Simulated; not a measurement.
# A Hubbard U under G0W0: Ga2O3 (C2/m), part 2 of 2

Aim: G0W0 for Ga2O3 (C2/m) as the U on Ga d of the start is raised.

G0W0 on a series of starts, plane waves, PAW. Known limits of the many-body steps: not at the basis limit; no spin-orbit coupling; coarse k mesh.

So far. Step 2 (Start PBE): The gap on the mesh goes from 2.44 eV to 4.21 eV, a correction of +1.77 eV. Between the two edge states, bare exchange in place of the xc potential would open the gap by 10.34 eV, and correlation takes back 8.58 eV. Step 3 (Start PBE+U(Ga-d,1)): Against the run with 4×4×2 mesh, 435 empty bands, screening to 150 eV, PAW set soft_1 files on PBE, the gap moves by +0.005 eV.

**4. Start PBE+U(Ga-d,4)**

Level of this step: G0W0 on PBE+U, plane waves, PAW; PAW set soft_1.

input.yaml reads:

```yaml
crystal:
  lattice:
    - [6.107, -1.51855, 0.0]
    - [6.107, 1.51855, 0.0]
    - [-1.3859888959, 0.0, 5.630008738]
  atoms:
    - { symbol: Ga, position: [0.0905, 0.0905, 0.7946] }
    - { symbol: Ga, position: [0.9095, 0.9095, 0.2054] }
    - { symbol: Ga, position: [0.65866, 0.65866, 0.31402] }
    - { symbol: Ga, position: [0.34134, 0.34134, 0.68598] }
    - { symbol: O, position: [0.1645, 0.1645, 0.1098] }
    - { symbol: O, position: [0.8355, 0.8355, 0.8902] }
    - { symbol: O, position: [0.1733, 0.1733, 0.5632] }
    - { symbol: O, position: [0.8267, 0.8267, 0.4368] }
    - { symbol: O, position: [0.4959, 0.4959, 0.2566] }
    - { symbol: O, position: [0.5041, 0.5041, 0.7434] }
kpoints:
  mp_grid: { grid: [4, 4, 2] }
hamiltonian:
  xc: pbe
  hubbard:
    projectors: ortho-atomic
    sites: [{ species: Ga, l: d, u_eff: 4.0 }]
  pseudopotentials: { kind: paw, paw: { folder: soft_1 } }
scf:
  occupations: { method: fixed }
gw:
  n_empty_bands: 435
  ecut_chi: 150.0
  qp_bands: [v3, c3]
  qp_kpoints: band_edges
  screening: { model: contour_deformation }
```

Started as:

```
$ dft run input.yaml --threads 2 --pin off --max-ram 73728MiB --backend cuda --events-out ev --progress --plain --runs-dir out --devices 1 --max-vram 13GiB
```

Numbers of over 12 decimals in the logs are rounded to 6 here.

Output:

```text
GPUs: using 1 of 1 available (devices: 1).
[...]
GPU FFT provider: cuFFT
GPU libraries: cuBLAS 13.8.2, cuFFT 12.4.0, cuSOLVER 12.3.4
Crystal: 10 atoms, lattice volume = 104.423 Å³
Basis set: ecut = 420 eV, 2037 PW (Γ)
Bands: 54, of which v1, the nominal top of the filled ones, is band 44 counted from 1 (43 counted from 0)
Symmetry: 4 space group operations
[...]
k-points: 14 of 32
[...]
1    43      7.6612   -28.0425     4.4636   -22.6769  0.7675     6.7475     6.7592  root
[...]
13    44      8.1804   -27.1164     4.9136   -21.2418  0.7604     7.2050     7.2195  root
    13    45     13.4226   -13.2103    -4.0111   -18.3299  0.8100    14.5453    14.5311  root
    13    46     13.5536   -12.3826    -4.0763   -17.5346  0.8080    14.6432    14.6293  root
    13    47     14.4892   -12.5633    -4.4024   -18.1056  0.8039    15.6479    15.6291  root
[key lines of the parts left out:]
SCF converged after 10 iterations
Free energy (F): -18539.910162 eV
Fermi energy:    8.180392 eV
```

Run time: 19 s. Hardware: 1 × NVIDIA H100 80GB HBM3 (shared by 6 runs) with 2 threads of AMD EPYC 7R13 (Zen 3), shared host; peak memory 1.8 GiB.

Numbers from this step:

```
bands summed                                 : 479
RPA ε∞ on this mesh (eigenvalues)            : 3.929, 4.150, 4.376
plane waves in the screening matrix          : 435
G0W0 gap on the mesh                         : 4.229 eV
k of the valence top                         : -0.5, -0.5, -0.5
k of the conduction bottom                   : 0, 0, 0
starting gap on the mesh                     : 2.452 eV
least direct G0W0 gap on the computed points : 4.255 eV
```

Against the run with 4×4×2 mesh, 435 empty bands, screening to 150 eV, PAW set soft_1 files on PBE+U(Ga-d,1), the gap moves by +0.014 eV.

**5. Start PBE+U(Ga-d,10)**

Changes to input.yaml since step 4:

```diff
@@ -22,3 +22,3 @@
     projectors: ortho-atomic
-    sites: [{ species: Ga, l: d, u_eff: 4.0 }]
+    sites: [{ species: Ga, l: d, u_eff: 10.0 }]
   pseudopotentials: { kind: paw, paw: { folder: soft_1 } }
```

Output:

```text
GPUs: using 1 of 1 available (devices: 1).
[...]
GPU FFT provider: cuFFT
GPU libraries: cuBLAS 13.8.2, cuFFT 12.4.0, cuSOLVER 12.3.4
Crystal: 10 atoms, lattice volume = 104.423 Å³
Basis set: ecut = 420 eV, 2037 PW (Γ)
Bands: 54, of which v1, the nominal top of the filled ones, is band 44 counted from 1 (43 counted from 0)
Symmetry: 4 space group operations
[...]
k-points: 14 of 32
[...]
1    43      7.6153   -27.6979     4.4189   -22.4035  0.7676     6.7289     6.7399  root
[...]
13    44      8.1746   -27.0404     4.9028   -21.1732  0.7607     7.1958     7.2103  root
    13    45     13.4254   -13.1796    -4.0048   -18.3071  0.8107    14.5627    14.5481  root
    13    46     13.5577   -12.3693    -4.0664   -17.5232  0.8087    14.6593    14.6452  root
    13    47     14.4914   -12.5361    -4.3945   -18.0841  0.8046    15.6639    15.6448  root
[key lines of the parts left out:]
SCF converged after 10 iterations
Free energy (F): -18539.824774 eV
Fermi energy:    8.174621 eV
```

Run time: 20 s. Hardware: 1 × NVIDIA H100 80GB HBM3 (shared by 6 runs) with 2 threads; peak memory 1.8 GiB; 27 s of CPU time.

Numbers from this step:

- bands summed: 479
- RPA ε∞ on this mesh (eigenvalues): 3.901, 4.120, 4.340
- plane waves in the screening matrix: 435
- G0W0 gap on the mesh: 4.255 eV
- k of the valence top: -0.5, -0.5, -0.5
- k of the conduction bottom: 0, 0, 0
- starting gap on the mesh: 2.462 eV
- least direct G0W0 gap on the computed points: 4.283 eV

Against the run with 4×4×2 mesh, 435 empty bands, screening to 150 eV, PAW set soft_1 files on PBE+U(Ga-d,4), the gap moves by +0.03 eV.

**6. The series**

All with 4×4×2 mesh, 435 empty bands, screening to 150 eV, PAW set soft_1 files. Times are wall times on 1 × NVIDIA H100 80GB HBM3 (shared by 6 runs) with 2 threads of AMD EPYC 7R13 (Zen 3), shared host, good to a factor of about two.

```csv
U on Ga d (eV),starting gap (eV),G0W0 gap (eV),shift (eV),mean RPA ε∞,time
0,2.44,4.21,+1.77,4.18,24 s
1,2.45,4.22,+1.77,4.17,21 s
4,2.45,4.23,+1.78,4.15,19 s
10,2.46,4.25,+1.79,4.12,20 s
```

**7. What came out**

- PBE: start 2.44 eV, G0W0 4.21 eV
- PBE+U(Ga-d,1): start 2.45 eV, G0W0 4.22 eV
- PBE+U(Ga-d,4): start 2.45 eV, G0W0 4.23 eV
- PBE+U(Ga-d,10): start 2.46 eV, G0W0 4.25 eV
- known limits: not at the basis limit; no spin-orbit coupling; coarse k mesh

From 0 to 10 eV the starting gap changes by +0.02 eV and the G0W0 gap by +0.04 eV, while the mean ε∞ goes from 4.18 to 4.12. The correction stays positive over the whole series, so no start here reproduces itself. Against experiment, by G0W0@PBE: the direct gap of 4.24 eV lies −0.67 eV from the measured 4.91 eV (direct, on 4H-SiC, 2020); the gap of 4.21 eV lies −0.29 eV from the measured 4.5 eV (optical, on Al2O3, 2024); the direct gap of 4.24 eV lies −0.64 eV from the measured 4.88 eV (direct, on c-plane sapphire, 2020); the direct gap of 4.24 eV lies −0.77 eV from the measured 5.01 eV (direct, on 4H-SiC, 2020); the direct gap of 4.24 eV lies −0.65 eV from the measured 4.89 eV (direct, on 4H-SiC, 2020). An exciton line or allowed optical edge lies below the quasiparticle gap by the binding energy; a forbidden edge can push the onset above it. The fundamental gap at the top of the series is 4.25 eV. These are gaps on a coarse mesh. The calculation has static nuclei and no excitons; a measured gap holds zero-point and thermal motion, which mostly lowers it. Against the values above the computed gap that would widen the miss. Too strong a screening could explain it: the start's gap is only 2.44 eV, the mesh is coarse, and one shot does not repair that. Bands and cutoff are finite, so the gap is not at the basis limit. The miss can reach some tenths of an eV and take either sign; the mesh is an error of its own. The 4×4×2 mesh is coarse for this cell (its supercell is 12 Å along the shortest edge). The RPA ε∞ on it, from the PBE start, is 3.95, 4.18 and 4.41; such meshes misread the long-range screening, most where the gap is narrow. The many-body steps are scalar-relativistic: spin-orbit coupling is not in them.

[Paths, hosts, dates, memory and timing lines, banners, echoed tables and standing remarks are left out of the program output.]

[Logs are printed without paths, hosts, clocks, repeated set-up lines and the standing remarks that a program may print on its own settings, such as how far it seeks lower states.]

[Runs of the session that timed out or met a known fault of the program may be left out.]

[Cells called generated may have been cut or substituted from an entry of the Crystallography Open Database or the Materials Project.]

[Hosts, paths, dates, database ids (printed as entryN), source tags and the programs' standing remarks are cut or masked in the printed files.]
